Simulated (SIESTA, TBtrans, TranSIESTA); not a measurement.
# Green-function transport: 1,7-heptanedithiolate between two Au chains, part 5 of 5

The experiment to be met: the medium class of break-junction conductances of alkanedithiols on gold decays with β = 0.94 ± 0.05 per methylene group (Charge transport in single Au|alkanedithiol|Au junctions (2008), arXiv 0802.2407). Which level of theory is enough for the transmission of 1,7-heptanedithiolate between two Au chains? The current runs along the third cell vector; the first and last atoms are layers of the leads.

SIESTA 5.4.2, TranSIESTA 5.4.2 and TBtrans 5.4.2; PBE, numerical atomic orbitals (DZP), PseudoDojo norm-conserving files converted to PSML; other levels are named step by step (the session's first sound run).

So far, conductance (G₀): step 4 (T(E) at 0 V, case PBE, DZP) 0.167; step 6 (case basis TZP) 0.152; step 8 (case energy shift 0.02 Ry) 0.0949; step 10 (LDA PseudoDojo norm-conserving, case functional LDA) 0.202; step 12 (case basis DZ) 0.124. Also open channels of the lead: 1.000 in steps 4, 6, 10 and 12.

## 15. The junction at zero bias

This step: PBE, numerical atomic orbitals (DZP), PseudoDojo norm-conserving files converted to PSML; open system by non-equilibrium Green functions (TranSIESTA 5.4.2).

System of this step: 1,7-heptanedithiolate between two Au chains. The cell holds 33 atoms: 10 Au, 2 S, 14 H and 7 C. Its edges and angles: a = 10.322 Å, b = 11.770 Å, c = 36.620 Å, α = 90.0°, β = 90.0°, γ = 90.0°. Regions: left electrode layer, 3 atoms (3 Au); scattering region, 27 atoms (4 Au, 2 S, 14 H and 7 C); right electrode layer, 3 atoms (3 Au). Vacuum lies along a and b. The structure's axis is c.

Changed here: lead nz 4. The lead's k-mesh fixes its Fermi level. The electrode was run again at this level first.

Input file DEV.fdf:

```
SystemLabel DEV
NumberOfAtoms 33
NumberOfSpecies 4
%block ChemicalSpeciesLabel
  1 79 Au
  2 16 S
  3 1 H
  4 6 C
%endblock ChemicalSpeciesLabel
LatticeConstant 1.0 Ang
%block LatticeVectors
  10.321802 0.000000 0.000000
  0.000000 11.770167 0.000000
  0.000000 0.000000 36.620465
%endblock LatticeVectors
AtomicCoordinatesFormat Ang
%block AtomicCoordinatesAndAtomicSpecies
  5.160901 5.885083 1.300000 1
  5.160901 5.885083 3.900000 1
  5.160901 5.885083 6.500000 1
  5.160901 5.885083 9.100000 1
  5.160901 5.885083 11.700000 1
  3.674150 4.927136 13.247388 2
  4.949475 3.257817 14.405235 3
  4.103660 3.896503 14.679075 4
  3.250000 3.250011 14.906167 3
  5.303295 5.417340 15.644549 3
  4.453171 4.765986 15.883693 4
  3.605321 5.414203 16.138987 3
  5.656244 3.252459 16.849929 3
  4.808196 3.902627 17.097260 4
  3.961587 3.250421 17.344164 3
  6.008295 5.416577 18.063727 3
  5.160902 4.765326 18.310235 4
  4.313510 5.416579 18.556743 3
  6.360205 3.250411 19.276304 3
  5.513604 3.902626 19.523210 4
  4.665549 3.252467 19.770544 3
  6.716500 5.414188 20.481478 3
  5.868641 4.765984 20.736774 4
  5.018526 5.417349 20.975917 3
  7.071800 3.250000 21.714306 3
  6.218142 3.896499 21.941394 4
  5.372322 3.257818 22.215232 3
  6.647653 4.927130 23.373082 2
  5.160901 5.885083 24.920465 1
  5.160901 5.885083 27.520465 1
  5.160901 5.885083 30.120465 1
  5.160901 5.885083 32.720465 1
  5.160901 5.885083 35.320465 1
%endblock AtomicCoordinatesAndAtomicSpecies
XC.Functional GGA
XC.Authors PBE
PAO.BasisSize DZP
PAO.EnergyShift 0.01 Ry
PAO.SplitNorm 0.15
Mesh.Cutoff 300 Ry
ElectronicTemperature 300 K
Spin non-polarized
MaxSCFIterations 200
SCF.MustConverge true
SCF.DM.Tolerance 0.002
SCF.H.Tolerance 0.03 eV
TS.SCF.DM.Tolerance 0.0001
TS.SCF.H.Tolerance 2.205e-04 Ry
SCF.Mixer.Method Pulay
SCF.Mixer.Weight 0.1
SCF.Mixer.History 10
WriteMullikenPop 1
%block kgrid.MonkhorstPack
  1 0 0 0.0
  0 1 0 0.0
  0 0 5 0.0
%endblock kgrid.MonkhorstPack
%block TS.Elecs
  Left
  Right
%endblock TS.Elecs
%block TS.Elec.Left
  HS ELEC.TSHS
  DM-init bulk
  chemical-potential Left
  semi-inf-direction -A3
  electrode-position 1
  bulk true
  Eta 0.0001 eV
  Out-of-core true
  tbt.Out-of-core false
%endblock TS.Elec.Left
%block TS.Elec.Right
  HS ELEC.TSHS
  DM-init bulk
  chemical-potential Right
  semi-inf-direction +A3
  electrode-position end -1
  bulk true
  Eta 0.0001 eV
  Out-of-core true
  tbt.Out-of-core false
%endblock TS.Elec.Right
%block TS.ChemPots
  Left
  Right
%endblock TS.ChemPots
%block TS.ChemPot.Left
  mu V/2
  contour.eq
    begin
      C-Left
      T-Left
    end
%endblock TS.ChemPot.Left
%block TS.Contour.C-Left
  part circle
  from -130.0 eV + V/2 to -10 kT + V/2
  points 40
  method g-legendre
%endblock TS.Contour.C-Left
%block TS.Contour.T-Left
  part tail
  from prev to inf
  points 10
  method g-fermi
%endblock TS.Contour.T-Left
%block TS.ChemPot.Right
  mu -V/2
  contour.eq
    begin
      C-Right
      T-Right
    end
%endblock TS.ChemPot.Right
%block TS.Contour.C-Right
  part circle
  from -130.0 eV - V/2 to -10 kT - V/2
  points 40
  method g-legendre
%endblock TS.Contour.C-Right
%block TS.Contour.T-Right
  part tail
  from prev to inf
  points 10
  method g-fermi
%endblock TS.Contour.T-Right
TS.Elecs.Neglect.Principal true
TS.Contours.Eq.Pole 2.5 eV
%block TS.Contours.nEq
  neq
%endblock TS.Contours.nEq
%block TS.Contour.nEq.neq
  part line
  from -|V|/2 - 5 kT to |V|/2 + 5 kT
  delta 0.02 eV
  method mid-rule
%endblock TS.Contour.nEq.neq
SaveElectrostaticPotential true
DM.UseSaveDM true
SolutionMethod transiesta
TS.Voltage 0 eV
TS.SCF.dQ.Converge false
TS.Contours.nEq.Eta 0.005 eV
```

Run with:

```sh
$ OMP_NUM_THREADS=1 mpirun -n 4 siesta DEV.fdf > dzp.v0.scf0.out
```

Log:

```text
[set-up: chosen lines alone; mixer, timer, moment and ruler lines and repeats of a warning are left out throughout]
                           *  WELCOME TO SIESTA  *
reinit: Reading from file DEV.fdf
reinit: System Label: DEV
Semicore shell(s) with  8 electrons included in the valence for Au
# WARNING: This information might be incomplete!
siesta: System type = chain
initatomlists: Number of atoms, orbitals, and projectors:     33   377   412
redata: Spin configuration                          = none
redata: Mesh Cutoff                                 =   300.0000 Ry
redata: Max. number of SCF Iter                     =      200
Total number of electrons:   244.000000
siesta: k-grid: Number of k-points = 3
Electrode: Left has very few k-points in the semi-infinite direction, at least 20 is recommended.
ts: Voltage                                         =    0.0000 Volts
ts: Electronic temperature                          =  300.000000 K
ts: Solution method                                 =    BTD
ts:           >> Electrodes <<
ts: >> Left
ts:   Semi-infinite direction for electrode         = negative wrt. E3
ts:   Chemical shift                                =    0.000000 eV
ts:   Electronic temperature                        =  300.000000 K
ts:   Bulk H, S in electrode region                 =    T
ts: >> Right
ts:   Semi-infinite direction for electrode         = positive wrt. E3
ts:   Chemical shift                                =    0.000000 eV
ts:   Electronic temperature                        =  300.000000 K
ts:   Bulk H, S in electrode region                 =    T
ts:            >> Residual contour <<
ts:    Number of poles                              =   16
ts:          >> Equilibrium contour <<
 Left principal cell is perfect!
 Right principal cell is perfect!
Attempting to read DM, EDM from TSDE file... Failed...
Attempting to read DM from file... Failed...
transiesta: Initialization run using siesta
InitMesh: MESH = 108 x 128 x 384 = 5308416
InitMesh: Mesh cutoff (required, used) =   300.000   302.579 Ry
[...]
iscf     Eharris(eV)        E_KS(eV)     FreeEng(eV)     dDmax    Ef(eV) dHmax(eV)
   scf:    1   -41984.445761   -42161.637968   -42161.659512  2.870401 -1.356479 23.183775
   scf:    2   -42200.834291   -42206.341926   -42206.408875  0.794085 -2.342591 35.095539
   scf:    3   -42172.041237   -42219.663247   -42219.668174  0.486160 -3.170512 20.251502
   scf:    4   -42136.524962   -42225.974222   -42225.981518  0.845643 -3.869712 28.743019
   scf:    5   -42228.501201   -42227.245431   -42227.253874  0.020332 -3.888882 28.158671
   scf:    6   -42256.832492   -42256.438872   -42256.479136  0.692703 -5.029291  5.107018
   scf:    7   -42242.648990   -42252.266066   -42252.307433  0.294734 -4.915587 11.826102
   scf:    8   -42255.981696   -42257.601148   -42257.624312  0.313315 -5.322327  1.648147
   scf:    9   -42256.563997   -42257.261495   -42257.303109  0.079614 -5.346866  3.978963
   scf:   10   -42257.641601   -42257.460168   -42257.501815  0.025363 -5.324375  3.433489
   scf:   11   -42258.070515   -42257.941584   -42257.978552  0.074572 -5.263349  0.709479
   scf:   12   -42257.125212   -42257.713473   -42257.751318  0.074583 -5.205581  2.395739
   scf:   13   -42258.049753   -42257.938692   -42257.980716  0.048350 -5.242805  0.857641
   scf:   14   -42257.867570   -42257.937703   -42257.991174  0.027625 -5.251280  0.600243
   scf:   15   -42257.961390   -42257.956603   -42258.008441  0.013358 -5.253590  0.279886
   scf:   16   -42257.865810   -42257.936360   -42257.987240  0.029779 -5.264300  0.840472
   scf:   17   -42257.981316   -42257.968207   -42258.017643  0.013825 -5.263419  0.179647
   scf:   18   -42257.968996   -42257.970049   -42258.018848  0.006154 -5.261947  0.082649
   scf:   19   -42257.967964   -42257.969275   -42258.018789  0.001699 -5.262238  0.091851
   scf:   20   -42257.964634   -42257.968131   -42258.017073  0.008211 -5.269153  0.223345
   scf:   21   -42257.970505   -42257.970518   -42258.019303  0.005807 -5.265890  0.018275
   scf:   22   -42257.970325   -42257.970425   -42258.019320  0.000302 -5.266438  0.007469
SCF Convergence by DM+H criterion
max |DM_out - DM_in|         :     0.0003017665
max |H_out - H_in|      (eV) :     0.0074690935
SCF cycle converged after 22 iterations
[...]
*  WELCOME TO TRANSIESTA  *
[...]
transiesta: Initializing bulk DM in electrodes.
[...]
transiesta: Charge distribution, target =    244.00000
Total charge                  [Q]  :    243.94840
Device                        [D]  :    129.51125
Left                          [E1] :    56.54660
Left                 / device [C1] :     0.44528
Right                         [E2] :    56.54660
Right                / device [C2] :     0.44528
Other                         [O]  :      0.45340
Excess charge                [dQ]  : -5.15995E-02
ts-q:         D        E1        C1        E2        C2         dQ
ts-q:   129.787    56.547     0.459    56.547     0.459  0.252E+00
[...]
iscf     Eharris(eV)        E_KS(eV)     FreeEng(eV)     dDmax    Ef(eV) dHmax(eV)
ts-scf:    1   -49645.434741   -49643.982120   -49643.982120  0.059975 -5.266438  1.339519
ts-q:   128.230    56.547     0.458    56.547     0.458 -0.131E+01
ts-scf:    2   -49615.013344   -49633.249248   -49633.249248  0.313206 -5.266438  8.140552
ts-q:   129.614    56.547     0.459    56.547     0.459  0.782E-01
ts-scf:    3   -49649.944206   -49643.186679   -49643.186679  0.292207 -5.266438  0.591381
ts-q:   129.557    56.547     0.459    56.547     0.459  0.213E-01
ts-scf:    4   -49642.709270   -49642.954650   -49642.954650  0.008756 -5.266438  0.314541
ts-q:   129.442    56.547     0.462    56.547     0.462 -0.874E-01
ts-scf:    5   -49642.626949   -49642.819422   -49642.819422  0.025728 -5.266438  0.475170
ts-q:   129.441    56.547     0.462    56.547     0.462 -0.888E-01
ts-scf:    6   -49642.828881   -49642.825101   -49642.825101  0.004666 -5.266438  0.354853
ts-q:   129.489    56.547     0.461    56.547     0.461 -0.416E-01
ts-scf:    7   -49643.208125   -49643.014917   -49643.014917  0.014503 -5.266438  0.118546
ts-q:   129.497    56.547     0.461    56.547     0.461 -0.334E-01
ts-scf:    8   -49643.106961   -49643.060005   -49643.060005  0.002330 -5.266438  0.108717
ts-q:   129.496    56.547     0.462    56.547     0.462 -0.342E-01
ts-scf:    9   -49643.055881   -49643.058316   -49643.058316  0.005468 -5.266438  0.013548
ts-q:   129.493    56.547     0.461    56.547     0.461 -0.374E-01
ts-scf:   10   -49642.993839   -49643.026525   -49643.026525  0.001307 -5.266438  0.025335
ts-q:   129.494    56.547     0.461    56.547     0.461 -0.362E-01
ts-scf:   11   -49643.029520   -49643.027891   -49643.027891  0.001096 -5.266438  0.018564
ts-q:   129.498    56.547     0.461    56.547     0.461 -0.328E-01
ts-scf:   12   -49643.059664   -49643.043363   -49643.043363  0.000857 -5.266438  0.013195
ts-q:   129.497    56.547     0.461    56.547     0.461 -0.339E-01
ts-scf:   13   -49643.032632   -49643.038141   -49643.038141  0.000442 -5.266438  0.000463
ts-q:   129.497    56.547     0.461    56.547     0.461 -0.340E-01
ts-scf:   14   -49643.037153   -49643.037659   -49643.037659  0.000026 -5.266438  0.000601
SCF Convergence by DM+H criterion
max |DM_out - DM_in|         :     0.0000264693
max |H_out - H_in|      (eV) :     0.0006005750
     Q(TS) - Q(dev)          :    -0.0340365512
SCF cycle converged after 14 iterations
[...]
siesta: E_KS(eV) =           -42258.2274
[...]
Max    1.025783    constrained
[...]
Max    1.025783    constrained
[...]
transiesta: Charge distribution, target =    244.00000
Total charge                  [Q]  :    243.96596
Device                        [D]  :    129.49654
Left                          [E1] :    56.54660
Left                 / device [C1] :     0.46141
Right                         [E2] :    56.54660
Right                / device [C2] :     0.46141
Other                         [O]  :      0.45340
Excess charge                [dQ]  : -3.40366E-02
[...]
siesta: Final energy (eV):
siesta:  Band Struct. =   -7176.714289
siesta:       Kinetic =   12841.421000
siesta:       Hartree =   36274.699297
siesta:         Edftu =       0.000000
siesta:       Eso     =       0.000000
siesta:    Ext. field =       0.000000
siesta:         Exch. =   -7337.739854
siesta:         Corr. =    -462.201199
siesta:     Bulk bias =       0.000000
siesta:   Exch.-corr. =   -7799.941053
siesta:  Ion-electron =  -86702.425677
siesta:       Ion-ion =    3128.019062
siesta:       Ekinion =       0.000000
siesta: D3 dispersion =       0.000000
siesta:         Total =  -42258.227372
ts:         E-dN  =       0.000000
ts:     Band Stru =   -3280.129389
ts:       Kinetic =    5862.485480
ts:      Ion-elec =  -87108.300444
ts:         Total =  -49643.037659
siesta:         Fermi =      -5.266438
[...]
WARNING: BASIS_ENTHALPY and BASIS_HARRIS_ENTHALPY files are deprecated. They will be removed in future releases.
[...]
dhscf: Vacuum level (max, mean) =    0.087997   -0.182012 eV
[...]
Job completed
Job completed
```

Elapsed: 37 s, on 4 MPI ranks of Arm Neoverse V2, shared host; peak memory 1.5 GiB.

The run finished with changed settings (lead_nz = 4); it serves as a test.

The two runs compared:

| quantity | this run | sound run | difference |
| --- | --- | --- | --- |
| excess charge of the open region (e) | -0.034 | -0.0488 | 0.0148 |

One result that differs is the excess charge of the open region, -0.034 e against -0.0488 e.

## 16. T(E) at 0 V

This step: PBE, numerical atomic orbitals (DZP), PseudoDojo norm-conserving files converted to PSML; open system by non-equilibrium Green functions (TBtrans 5.4.2).

Input file TBT.fdf:

```
TS.Voltage 0 eV
%block TBT.k
  1 0 0 0.0
  0 1 0 0.0
  0 0 1 0.0
%endblock TBT.k
%block TBT.Contour.line
  from -2.0125 eV to 2.0125 eV
  delta 0.025 eV
  method mid-rule
%endblock TBT.Contour.line
TBT.T.Bulk true
TBT.DOS.Gf true
TBT.T.Eig 3
TBT.Elecs.Eta 0.0001 eV
TBT.DOS.A true
TBT.Current.Orb true
%include DEV.fdf
```

Run with:

```sh
$ OMP_NUM_THREADS=1 mpirun -n 4 tbtrans TBT.fdf > dzp.v0.tbt0.out
```

Log:

```text
[set-up: chosen lines alone; mixer, timer, moment and ruler lines and repeats of a warning are left out throughout]
                           *  WELCOME TO TBtrans  *
reinit: Reading from file TBT.fdf
reinit: System Label: DEV
tbt: Number of transport k-points = 1
tbt: Electronic temperature (reference)             =  300.0000 K
tbt: No applied bias
tbt:           >> Electrodes <<
tbt: >> Left
tbt:   Chemical shift                               =    0.000000 eV
tbt:   Electronic temperature                       =  300.000000 K
tbt:   Electrode self-energy imaginary Eta          =  0.1000E-03 eV
tbt: >> Right
tbt:   Chemical shift                               =    0.000000 eV
tbt:   Electronic temperature                       =  300.000000 K
tbt:   Electrode self-energy imaginary Eta          =  0.1000E-03 eV
ts:              >> TBtrans contour <<
 Left principal cell is perfect!
 Right principal cell is perfect!
Region (27): [A]-device
  [ 4 -- 30 ]
  [ 1 -- 3 ]
  [ 4 -- 5 ]
  [ 31 -- 33 ]
  [ 29 -- 30 ]
Region (5): [TRI] device region
tbt: [memory] sum of electrode and sparse: 2.149 MB
tbt: Estimated file size of DEV.TBT.nc: 22.024 MB
[...]
Currents (ensure entire Fermi function window):
Left -> Right, V [V] / I [A]:  0.00000     V /  0.00000     A
Left -> Right, V [V] / P [W]:  0.00000     V /  0.00000     W
```

Elapsed: 1.8 s, on 4 MPI ranks; peak memory 0.26 GiB.

The run finished with changed settings (lead_nz = 4); it serves as a test.

Side by side:

| quantity | this run | sound run | difference |
| --- | --- | --- | --- |
| transmission at the Fermi level | 0.095994 | 0.085532 | 0.0105 |
| open channels of the lead | 0.99960 | 0.99963 | -3.2e-5 |
| conductance (G₀) | 0.18009 | 0.16705 | 0.0130 |
| thermopower (μV/K) | 135.95 | 143.68 | -7.73 |

The two runs differ clearly in the transmission at the Fermi level: 0.0960 against 0.0855.

## 17. Summary of results

```
conductance, PBE, DZP             : 0.167 G₀
conductance, basis TZP            : 0.152 G₀
conductance, energy shift 0.02 Ry : 0.0949 G₀
conductance, functional LDA       : 0.202 G₀
conductance, basis DZ             : 0.124 G₀
```

The conductance is 0.167 G0 by PBE, DZP and spans 0.0949 (energy shift 0.02 Ry) to 0.202 G0 (functional LDA) over the 5 levels of the ladder counted here; side tests aren't counted. So the choice decides the result. In the case PBE, DZP the junction passes 9.4 % of what the lead's channels allow (their thermal mean is 1.78). A band edge or a sharp feature lies within a few thermal energies of the Fermi level, so the conductance differs from T(E_F), and it and the thermopower move with small shifts of the levels. Among rungs that give a conductance the cost spans 2.1 to 3.6 core-minutes on shared hosts, where costs within about 30 % count as alike and the number of cycles enters too; among the ladder's rungs the cheapest within 10 % of the conductance by PBE, DZP is PBE, DZP or basis TZP, a match at the Fermi level that need not hold over the whole curve. The geometry stands as built, unrelaxed; at zero bias the first case bears forces up to 1.4 eV/Å on atoms away from the electrode layers. Semilocal functionals misplace molecular levels, as a rule towards the Fermi level. A band edge of the lead lies within 0.04 eV of the Fermi level in the cases PBE, DZP, basis TZP, energy shift 0.02 Ry, functional LDA and basis DZ, so small shifts move those values. In the first case T(E) lies between 0.012 and 0.68 within 0.08 eV of the Fermi level, so small shifts of the levels move the conductance much. The leads are evenly spaced chains of single atoms, an idealisation: real ones can dimerise or buckle, and some carry moments. Spin-orbit coupling is left out. Of the session's 19 records, 4 are not shown: repeated electrode runs and relaxations, cycles of the same form as earlier ones, some side tests of settings, or summaries that rest on unsound runs.

[Logs are printed without paths, hosts, clocks, repeated set-up lines and the standing remarks that a program may print on its own settings, such as how far it seeks lower states.]

[Hosts, paths, dates, database ids (printed as entryN), source tags and the programs' standing remarks are cut or masked in the printed files.]

[The hand estimate by Mott's formula is printed only where it lies within 25 % of the full integral.]
